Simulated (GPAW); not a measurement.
**AlN: convergence and level of theory in optics**

Aim: to see which settings the spectrum of AlN depends on, and what each costs.

Main program and level: GPAW 26.7.0; DFT, LDA, plane-wave PAW (GPAW data sets), scalar-relativistic, RPA, optical limit.

Report form: the programs' logs are mostly left out.

## 1. The starting structure

It takes space group Fm-3m (No. 225, cubic). The conventional cell has a = 3.956 Å, b = 3.956 Å, c = 3.956 Å, α = 90.00°, β = 90.00°, γ = 90.00°. Nearest to Al lie 6 N at 1.98 Å. N has 6 Al at 1.98 Å nearest. Farther neighbours and most contacts between anions are not listed.

## 2. Ground state

The self-consistent density comes first; it also tells whether there is a gap, which decides the occupations and the need for a Drude term.

This step: DFT, LDA, plane-wave PAW (GPAW data sets), scalar-relativistic, ground state (GPAW 26.7.0).

Contents of gs.py:

```python
from ase import Atoms
from ase.dft.bandgap import bandgap
from gpaw import GPAW, PW, FermiDirac

atoms = Atoms(['Al', 'N'],
              cell=[[0.000000000000, 1.978000000000, 1.978000000000],
                    [1.978000000000, 0.000000000000, 1.978000000000],
                    [1.978000000000, 1.978000000000, 0.000000000000]],
              scaled_positions=[[0.000000000000, 0.000000000000, 0.000000000000],
                                [0.500000000000, 0.500000000000, 0.500000000000]],
              pbc=[True, True, True])
atoms.calc = GPAW(mode=PW(400), xc='LDA', kpts={'size': (10, 10, 10), 'gamma': True},
                  occupations=FermiDirac(0.05), maxiter=150, txt='gs.txt')
print('energy (eV)', atoms.get_potential_energy())
print('Fermi level (eV)', atoms.calc.get_fermi_level())
print('valence electrons', atoms.calc.get_number_of_electrons())
print('gap (eV)', bandgap(atoms.calc, output=None)[0])
print('direct gap (eV)', bandgap(atoms.calc, direct=True, output=None)[0])
atoms.calc.write('gs.gpw')
```

Run with:

```console
$ OMP_NUM_THREADS=1 python gs.py
```

Elapsed: 3.1 s, on 1 thread of Arm Neoverse V2, shared host; peak memory 0.12 GiB.

This step gave:

- energy: -14.16 eV
- Fermi energy: 12.10 eV
- gap on the k-mesh: 4.903 eV
- direct gap on the mesh: 6.283 eV
- electrons: 8

There is a gap, 4.90 eV on this mesh (points off the mesh can give less), so no carriers' term is needed.

## 3. Bands for the response

At the fixed density, many empty bands are solved on the mesh of the response, since the spectrum sums over them.

This step: DFT, LDA, plane-wave PAW (GPAW data sets), scalar-relativistic, bands at fixed density (GPAW 26.7.0).

Contents of nscf.py:

```python
from ase.dft.bandgap import bandgap
from gpaw import GPAW, FermiDirac

calc = GPAW('gs.gpw').fixed_density(kpts={'size': (16, 16, 16), 'gamma': True}, nbands=21, convergence={'bands': 15},
                                    occupations=FermiDirac(0.001), txt='nscf.txt')
print('gap (eV)', bandgap(calc, output=None)[0])
print('direct gap (eV)', bandgap(calc, direct=True, output=None)[0])
print('top band over the Fermi level (eV)', min(calc.get_eigenvalues(kpt=k)[14] for k in range(len(calc.get_ibz_k_points()))) - calc.get_fermi_level())
calc.write('full.gpw', mode='all')
```

Run with:

```console
$ OMP_NUM_THREADS=1 python nscf.py
```

Elapsed: 12 s, on 1 thread; peak memory 0.14 GiB.

## 4. Dielectric function, RPA

Local fields let the induced charge screen the field inside the cell, which as a rule lowers ε, most along directions where the density is uneven.

This step: DFT, LDA, plane-wave PAW (GPAW data sets), scalar-relativistic, RPA, optical limit (GPAW 26.7.0).

Contents of df.py:

```python
from gpaw.response.df import DielectricFunction

df = DielectricFunction('full.gpw', frequencies={'type': 'nonlinear', 'domega0': 0.03, 'omega2': 8},
                        ecut=80,
                        eta=0.2,
                        nbands=15,
                        txt='df.txt')
for direction in ['x']:
    df.get_dielectric_function(xc='RPA', direction=direction, filename=f'df_{direction}.csv')
```

Run with:

```console
$ OMP_NUM_THREADS=1 python df.py
```

The job ended after 3.3 s (1 thread; peak memory 0.21 GiB).

This step gave:

| Item | Value |
| --- | --- |
| electronic dielectric constant ε∞, mean over x, y and z (by symmetry where fewer were run) | 4.905 |
| main peak of Im epsilon, first axis | 9.519 eV |

Values under the direct gap are tails of Lorentzian lines. The Im ε, E ∥ x by photon energy; read off at these points:

photon energy (eV), Im ε, E ∥ x and a bar:
```
     0.00        0.0 
     0.50        0.0 
     1.00        0.0 
     1.50        0.0 
     2.00        0.0 
     2.50        0.0 
     3.00        0.1 
     3.50        0.1 
     4.00        0.1 
     4.50        0.1 
     5.00        0.2 
     5.50        0.2 
     6.00        0.3 #
     6.50        0.7 #
     7.00        1.3 ##
     7.50        2.9 ######
     8.00        7.1 ##############
     8.50        9.7 ###################
     9.00       13.0 #########################
     9.50       15.6 ##############################
    10.00        8.1 ################
    10.50        7.2 ##############
    11.00        5.6 ###########
    11.50        4.7 #########
    12.00        4.2 ########
    12.50        4.5 #########
    13.00        5.2 ##########
    13.25        5.6 ###########
    13.50        5.2 ##########
    14.00        4.4 ########
    14.50        3.8 #######
```

The Im ε, E ∥ x has its highest peak at 9.55 eV. 

## 5. Tetrahedron sum

Tetrahedron integration interpolates energies linearly between mesh points.

df.py, as its differences from that of step 4:

```diff
@@ -6,2 +6,3 @@
                         nbands=15,
+                        integrationmode='tetrahedron integration',
                         txt='df.txt')
```

Run with:

```console
$ OMP_NUM_THREADS=1 python df.py
```

Run time: 5 s. Hardware: 1 thread; peak memory 0.22 GiB.

Read-outs, printed or worked out from the files:

```
electronic dielectric constant ε∞, mean over x, y and z (by symmetry where fewer were run) : 4.885
main peak of Im epsilon, first axis                                                        : 9.399 eV
```

The tetrahedron sum gives smoother curves; where it departs from the point sum, at least one of the two isn't converged on this mesh.

The runs together. Im ε against photon energy; read off at these points:

```
photon energy (eV)  base run  tetrahedron sum
              0.00         0                0
              0.50   0.00764          0.00743
              1.00    0.0155           0.0151
              1.50    0.0240           0.0233
              2.00    0.0334           0.0324
              2.50    0.0441           0.0428
              3.00    0.0569           0.0551
              3.50    0.0726           0.0701
              4.00    0.0927           0.0891
              4.50     0.120            0.114
              5.00     0.158            0.150
              5.50     0.219            0.204
              6.00     0.340            0.300
              6.50     0.693            0.573
              7.00      1.29             1.14
              7.50      2.91             2.20
              8.00      7.06             5.79
              8.50      9.74             9.85
              9.00      13.0             13.0
              9.42      15.2             15.3
              9.50      15.6             14.9
             10.00      8.06             10.5
             10.50      7.17             7.26
             11.00      5.57             5.31
             11.50      4.67             5.04
             12.00      4.22             4.21
             12.50      4.54             4.63
             13.00      5.24             5.20
             13.25      5.61             5.26
             13.50      5.16             5.09
             14.00      4.36             4.51
             14.50      3.78             3.76
```

ε∞ goes from 4.91 to 4.88 and the main peak goes from 9.52 to 9.40 eV, at about the same cost with the bands' step included (this step alone took 5 s, against 3.3 s).

## 6. Another setting tried

In this try the input is made faulty on purpose, to show what that does.

df.py, as its differences from that of step 5:

```diff
@@ -5,4 +5,3 @@
                         eta=0.2,
-                        nbands=15,
-                        integrationmode='tetrahedron integration',
+                        nbands=75,
                         txt='df.txt')
```

Run with:

```console
$ OMP_NUM_THREADS=1 python df.py
```

Elapsed: 1.1 s, on 1 thread; peak memory 0.11 GiB.

The run ended with an error.

The fault put into the input: more bands than the ground-state file holds.

The cure is to go back to the base run's input.

## 7. ALDA kernel

ALDA on top of RPA lets exchange and correlation respond too.

This step: DFT, LDA, plane-wave PAW (GPAW data sets), scalar-relativistic, linear-response TDDFT with the ALDA kernel, optical limit (GPAW 26.7.0).

Contents of df.py:

```python
from gpaw.response.df import DielectricFunction

df = DielectricFunction('full.gpw', frequencies={'type': 'nonlinear', 'domega0': 0.03, 'omega2': 8},
                        ecut=80,
                        eta=0.2,
                        nbands=15,
                        txt='df.txt')
for direction in ['x']:
    df.get_dielectric_function(xc='ALDA', direction=direction, filename=f'df_{direction}.csv')
```

Run with:

```console
$ OMP_NUM_THREADS=1 python df.py
```

Elapsed: 3.6 s, on 1 thread; peak memory 0.3 GiB.

Numbers from this step:

```
electronic dielectric constant ε∞, mean over x, y and z (by symmetry where fewer were run) : 5.060
main peak of Im epsilon, first axis                                                        : 9.462 eV
```

The runs together. The Im ε by photon energy; read off at these points:

```
photon energy (eV)  base run  ALDA kernel
              0.00         0            0
              0.50   0.00764      0.00814
              1.00    0.0155       0.0166
              1.50    0.0240       0.0256
              2.00    0.0334       0.0356
              2.50    0.0441       0.0472
              3.00    0.0569       0.0609
              3.50    0.0726       0.0779
              4.00    0.0927       0.0997
              4.50     0.120        0.129
              5.00     0.158        0.171
              5.50     0.219        0.238
              6.00     0.340        0.373
              6.50     0.693        0.768
              7.00      1.29         1.46
              7.50      2.91         3.37
              8.00      7.06         8.23
              8.50      9.74         11.1
              9.00      13.0         14.1
              9.50      15.6         15.8
             10.00      8.06         7.70
             10.50      7.17         7.05
             11.00      5.57         5.44
             11.50      4.67         4.67
             12.00      4.22         4.31
             12.50      4.54         4.75
             13.00      5.24         5.60
             13.25      5.61         5.93
             13.50      5.16         5.35
             14.00      4.36         4.51
             14.50      3.78         3.80
```

ε∞ goes from 4.91 to 5.06 and the main peak goes from 9.52 to 9.46 eV, at about the same cost with the bands' step included (this step alone took 3.6 s, against 3.3 s).

## 8. Local-field cutoff, 20 eV

The size of the dielectric matrix is changed.

This step: DFT, LDA, plane-wave PAW (GPAW data sets), scalar-relativistic, RPA, optical limit (GPAW 26.7.0).

Contents of df.py:

```python
from gpaw.response.df import DielectricFunction

df = DielectricFunction('full.gpw', frequencies={'type': 'nonlinear', 'domega0': 0.03, 'omega2': 8},
                        ecut=20,
                        eta=0.2,
                        nbands=15,
                        txt='df.txt')
for direction in ['x']:
    df.get_dielectric_function(xc='RPA', direction=direction, filename=f'df_{direction}.csv')
```

Run with:

```console
$ OMP_NUM_THREADS=1 python df.py
```

It took 3 s on 1 thread; peak memory 0.19 GiB.

Numbers from this step:

```
electronic dielectric constant ε∞, mean over x, y and z (by symmetry where fewer were run) : 5.234
main peak of Im epsilon, first axis                                                        : 9.460 eV
```

The local-field cutoff is low, so local fields may not be converged.

The runs together. Table of Im ε by photon energy; read off at these points:

```
photon energy (eV)  base run  local-field cutoff, 20 eV
              0.00         0                          0
              0.50   0.00764                    0.00846
              1.00    0.0155                     0.0172
              1.50    0.0240                     0.0266
              2.00    0.0334                     0.0370
              2.50    0.0441                     0.0489
              3.00    0.0569                     0.0631
              3.50    0.0726                     0.0805
              4.00    0.0927                      0.103
              4.50     0.120                      0.133
              5.00     0.158                      0.175
              5.50     0.219                      0.242
              6.00     0.340                      0.373
              6.50     0.693                      0.749
              7.00      1.29                       1.40
              7.50      2.91                       3.21
              8.00      7.06                       7.95
              8.50      9.74                       11.1
              9.00      13.0                       15.0
              9.50      15.6                       16.5
             10.00      8.06                       8.26
             10.50      7.17                       7.90
             11.00      5.57                       6.28
             11.50      4.67                       5.63
             12.00      4.22                       5.40
             12.50      4.54                       6.49
             13.00      5.24                       7.44
             13.25      5.61                       6.96
             13.50      5.16                       5.69
             14.00      4.36                       4.59
             14.50      3.78                       3.60
```

ε∞ goes from 4.91 to 5.23 and the main peak goes from 9.52 to 9.46 eV, at about the same cost with the bands' step included (this step alone took 3 s, against 3.3 s).

## 9. The ladder

Missteps, static runs and runs along another axis are left out of this table.

Times include the step that made the bands; memory is that of the last step alone.

Times are for 1 thread of Arm Neoverse V2, shared host. The runs compared:

```
no.                        run  electronic dielectric constant ε∞, mean over x, y and z (by symmetry where fewer were run)  main peak of Im epsilon, first axis (eV)  time  memory (GiB)
  1   dielectric function, RPA                                                                                       4.905                                     9.519  15 s          0.21
  2            tetrahedron sum                                                                                       4.885                                     9.399  17 s          0.22
  3                ALDA kernel                                                                                       5.060                                     9.462  16 s           0.3
  4  local-field cutoff, 20 eV                                                                                       5.234                                     9.460  15 s          0.19
```

## 10. What came out

| Item | Value |
| --- | --- |
| electronic dielectric constant ε∞, mean over x, y and z (by symmetry where fewer were run) (RPA) | 4.91 |
| main peak of Im epsilon, first axis | 9.52 eV |

**Reading.** ε∞, missteps apart, moves most in “local-field cutoff, 20 eV” (+7 %) and “ALDA kernel” (+3 %). It changes by under 1 % in “tetrahedron sum”. On the mesh the gap is 4.90 eV and the least direct gap 6.28 eV, so on this mesh the band edges lie at different points. Across the runs of step 9 the electronic dielectric constant ε∞, mean over x, y and z (by symmetry where fewer were run) runs from 4.88 (tetrahedron sum) to 5.23 (local-field cutoff, 20 eV). In the base spectrum excitons and phonon-assisted transitions are missing; LDA gaps are as a rule too small, which pulls the onset down and ε∞ up. The sum runs over mesh points, so small or evenly spaced maxima can still be ripples of the mesh.

[Machine, clock and banner lines and Python warnings are left out of the logs.]

[Logs are printed without paths, hosts, clocks, repeated set-up lines and the standing remarks that a program may print on its own settings, such as how far it seeks lower states.]

[Hosts, paths, dates, database ids (printed as entryN), source tags and the programs' standing remarks are cut or masked in the printed files.]
